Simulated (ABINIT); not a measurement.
# AlN (F-43m): G0W0 in ABINIT against the exchange cutoff, part 2 of 2

Aim: move the exchange cutoff of a G0W0 run on AlN (F-43m) over a wide range.

ABINIT 10.8.3; PBE and many-body steps on it, plane waves. Known limits of the many-body steps: not at the basis limit.

So far. Step 2 (Screening, 6×6×6 mesh, 99 bands, screening to 261.2 eV): Local fields lower ε∞ by 9 %.

## 5. 14.4 Ha

Level of this step: G0W0 on PBE, plane waves, norm-conserving pseudopotentials (ABINIT).

The self-energy is evaluated for the states that the input lists, and the levels follow from it, in one-shot runs by the linearised quasiparticle equation.

The input, run.abi:

```
acell 3*1.0 Angstrom
rprim 
  -0.000000000000 2.183993559600 2.183993559600
  2.183993559600 -0.000000000000 2.183993559600
  2.183993559600 2.183993559600 -0.000000000000
ntypat 2
znucl 13 7
natom 2
typat 1 2
xred 
  0.000000000000 0.000000000000 0.000000000000
  0.750000000000 0.750000000000 0.750000000000
pp_dirpath "pseudos"
pseudos "Al.upf, N.upf"
ecut 36
ngkpt 6 6 6
nshiftk 1
shiftk 0 0 0
kptopt 1
chksymbreak 0
istwfk *1
occopt 1
irdwfk 1
optdriver 4
nband 99
gwcalctyp 0
ecutsigx 14.4
symsigma 1
nkptgw 2
kptgw 
  0.0000000000 0.0000000000 0.0000000000
  0.5000000000 0.5000000000 0.0000000000
bdgw 
  2 8
  3 6
ecuteps 9.6
irdscr 1
ppmodel 1
indata_prefix "in"
outdata_prefix "out"
tmpdata_prefix "tmp"
```

Command:

```console
> OMP_NUM_THREADS=1 mpirun -n 8 abinit run.abi > log
```

The log of the run:

```text
.Version 10.8.3 of ABINIT. v10.8.2 released Aug 2026.

 Symmetries : space group F-4 3 m (#216); Bravais cF (face-center cubic)
[... echo of the input left out ...]
== DATASET  1 ==================================================================
-   mpi_nproc: 8, omp_nthreads: 1 (-1 if OMP is not activated)

--- !DatasetInfo
iteration_state: {dtset: 1, }
dimensions: {natom: 2, nkpt: 16, mband: 99, nsppol: 1, nspinor: 1, nspden: 1, mpw: 1464, }
cutoff_energies: {ecut:  36.0, pawecutdg:  -1.0, }
[...]
Band     E0 <VxcDFT>   SigX SigC(E0)      Z dSigC/dE  Sig(E)    E-E0       E
[...]
5   8.483  -9.206  -5.015  -3.769   0.835  -0.197  -8.854   0.352   8.835
        6  13.810  -9.461  -4.383  -4.373   0.838  -0.193  -8.870   0.591  14.401

== END DATASET(S) ==============================================================
================================================================================

 -outvars: echo values of variables after computation  --------
           etotal      0.0000000000E+00
            nband          99
             nkpt          16
          spgroup         216
 [... the other variables as echoed above ...]

 Calculation completed.
```

Elapsed: 4.5 s, on 8 MPI ranks of AMD EPYC 9R45, shared host; peak memory 1.3 GiB; 35 s of CPU time.

This step gave:

- G0W0 gap on the points computed: 4.467 eV
- starting gap on the mesh: 3.325 eV
- k of the valence top: 0, 0, 0
- k of the conduction bottom: 0.5, 0.5, 0
- least direct G0W0 gap on the computed points: 5.537 eV

The gap on the mesh goes from 3.32 eV to 4.47 eV, a correction of +1.14 eV.

## 6. 25.2 Ha

Edit run.abi of step 5 so:

```diff
@@ -26,3 +26,3 @@
 gwcalctyp 0
-ecutsigx 14.4
+ecutsigx 25.2
 symsigma 1
```

The log of the run:

```text
.Version 10.8.3 of ABINIT. v10.8.2 released Aug 2026.

 Symmetries : space group F-4 3 m (#216); Bravais cF (face-center cubic)
[... echo of the input left out ...]
== DATASET  1 ==================================================================
-   mpi_nproc: 8, omp_nthreads: 1 (-1 if OMP is not activated)

--- !DatasetInfo
iteration_state: {dtset: 1, }
dimensions: {natom: 2, nkpt: 16, mband: 99, nsppol: 1, nspinor: 1, nspden: 1, mpw: 1464, }
cutoff_energies: {ecut:  36.0, pawecutdg:  -1.0, }
[...]
Band     E0 <VxcDFT>   SigX SigC(E0)      Z dSigC/dE  Sig(E)    E-E0       E
[...]
5   8.483  -9.206  -5.016  -3.769   0.835  -0.197  -8.855   0.351   8.834
        6  13.810  -9.461  -4.383  -4.373   0.838  -0.193  -8.870   0.590  14.401

== END DATASET(S) ==============================================================
================================================================================

 -outvars: echo values of variables after computation  --------
           etotal      0.0000000000E+00
            nband          99
             nkpt          16
          spgroup         216
 [... the other variables as echoed above ...]

 Calculation completed.
```

Elapsed: 4.6 s, on 8 MPI ranks; peak memory 1.3 GiB.

Numbers from this step:

```
G0W0 gap on the points computed              : 4.515 eV
starting gap on the mesh                     : 3.325 eV
k of the valence top                         : 0, 0, 0
k of the conduction bottom                   : 0.5, 0.5, 0
least direct G0W0 gap on the computed points : 5.581 eV
```

Against the run before, the gap moves by +0.048 eV.

## 7. 36 Ha

Edit run.abi of step 6 so:

```diff
@@ -26,3 +26,3 @@
 gwcalctyp 0
-ecutsigx 25.2
+ecutsigx 36
 symsigma 1
```

The log of the run:

```text
.Version 10.8.3 of ABINIT. v10.8.2 released Aug 2026.

 Symmetries : space group F-4 3 m (#216); Bravais cF (face-center cubic)
[... echo of the input left out ...]
== DATASET  1 ==================================================================
-   mpi_nproc: 8, omp_nthreads: 1 (-1 if OMP is not activated)

--- !DatasetInfo
iteration_state: {dtset: 1, }
dimensions: {natom: 2, nkpt: 16, mband: 99, nsppol: 1, nspinor: 1, nspden: 1, mpw: 1464, }
cutoff_energies: {ecut:  36.0, pawecutdg:  -1.0, }
[...]
Band     E0 <VxcDFT>   SigX SigC(E0)      Z dSigC/dE  Sig(E)    E-E0       E
[...]
5   8.483  -9.206  -5.016  -3.769   0.835  -0.197  -8.855   0.351   8.834
        6  13.810  -9.461  -4.383  -4.373   0.838  -0.193  -8.870   0.590  14.401

== END DATASET(S) ==============================================================
================================================================================

 -outvars: echo values of variables after computation  --------
           etotal      0.0000000000E+00
            nband          99
             nkpt          16
          spgroup         216
 [... the other variables as echoed above ...]

 Calculation completed.
```

It took 4.6 s on 8 MPI ranks; peak memory 1.3 GiB.

Numbers from this step:

```
G0W0 gap on the points computed              : 4.52 eV
starting gap on the mesh                     : 3.325 eV
k of the valence top                         : 0, 0, 0
k of the conduction bottom                   : 0.5, 0.5, 0
least direct G0W0 gap on the computed points : 5.586 eV
```

Against the run before, the gap moves by +0.005 eV.

## 8. The runs together

Times are wall times on 8 MPI ranks of AMD EPYC 9R45, shared host, good to a factor of about two. A run's time includes the screening step that it read.

```
    run   mesh  bands  screening cutoff (eV)  DFT gap (eV)  gap on the mesh (eV)  direct (eV)  ε∞ used  time
 3.6 Ha  6×6×6     99                  261.2         3.325                 3.743        5.183     4.35  13 s
 7.2 Ha  6×6×6     99                  261.2         3.325                 4.264        5.409     4.35  14 s
14.4 Ha  6×6×6     99                  261.2         3.325                 4.467        5.537     4.35  15 s
25.2 Ha  6×6×6     99                  261.2         3.325                 4.515        5.581     4.35  15 s
  36 Ha  6×6×6     99                  261.2         3.325                 4.520        5.586     4.35  15 s
```

## 9. Summary of results

| Property | Result |
| --- | --- |
| 3.6 Ha | 3.743 eV |
| 7.2 Ha | 4.264 eV |
| 14.4 Ha | 4.467 eV |
| 25.2 Ha | 4.515 eV |
| 36 Ha | 4.520 eV |
| known limits | not at the basis limit |

In words: The setting moved: exchange cutoff. From 3.6 Ha to 36 Ha the gap moves by +0.78 eV. It holds to 0.03 eV from 25.2 Ha on. Bands and screening cutoff are coupled, so a series along one setting does not show full convergence. Below the screening cutoff the correlation part is cut too. Bands and cutoff are finite, so the gap is not at the basis limit. The miss can reach some tenths of an eV and take either sign; the mesh is an error of its own. In the G0W0 runs levels were corrected at 2 k points alone, so a gap called «on the mesh» is the least over those, and an edge elsewhere would be missed.

[Paths, hosts, dates, memory and timing lines, banners, echoed tables and standing remarks are left out of the program output.]

[Logs are printed without paths, hosts, clocks, repeated set-up lines and the standing remarks that a program may print on its own settings, such as how far it seeks lower states.]

[Runs of the session that timed out or met a known fault of the program may be left out.]

[Hosts, paths, dates, database ids (printed as entryN), source tags and the programs' standing remarks are cut or masked in the printed files.]

[G0W0 gaps are taken among the corrected bands and points alone; a level outside them can change the order at an edge.]

[Where the unnamed code stands beside ABINIT at settings called matched, ABINIT's density can come from a denser mesh and the files from another edition; pairs whose starting gaps differed by over 0.03 eV were left out, so agreement reads better than it is.]
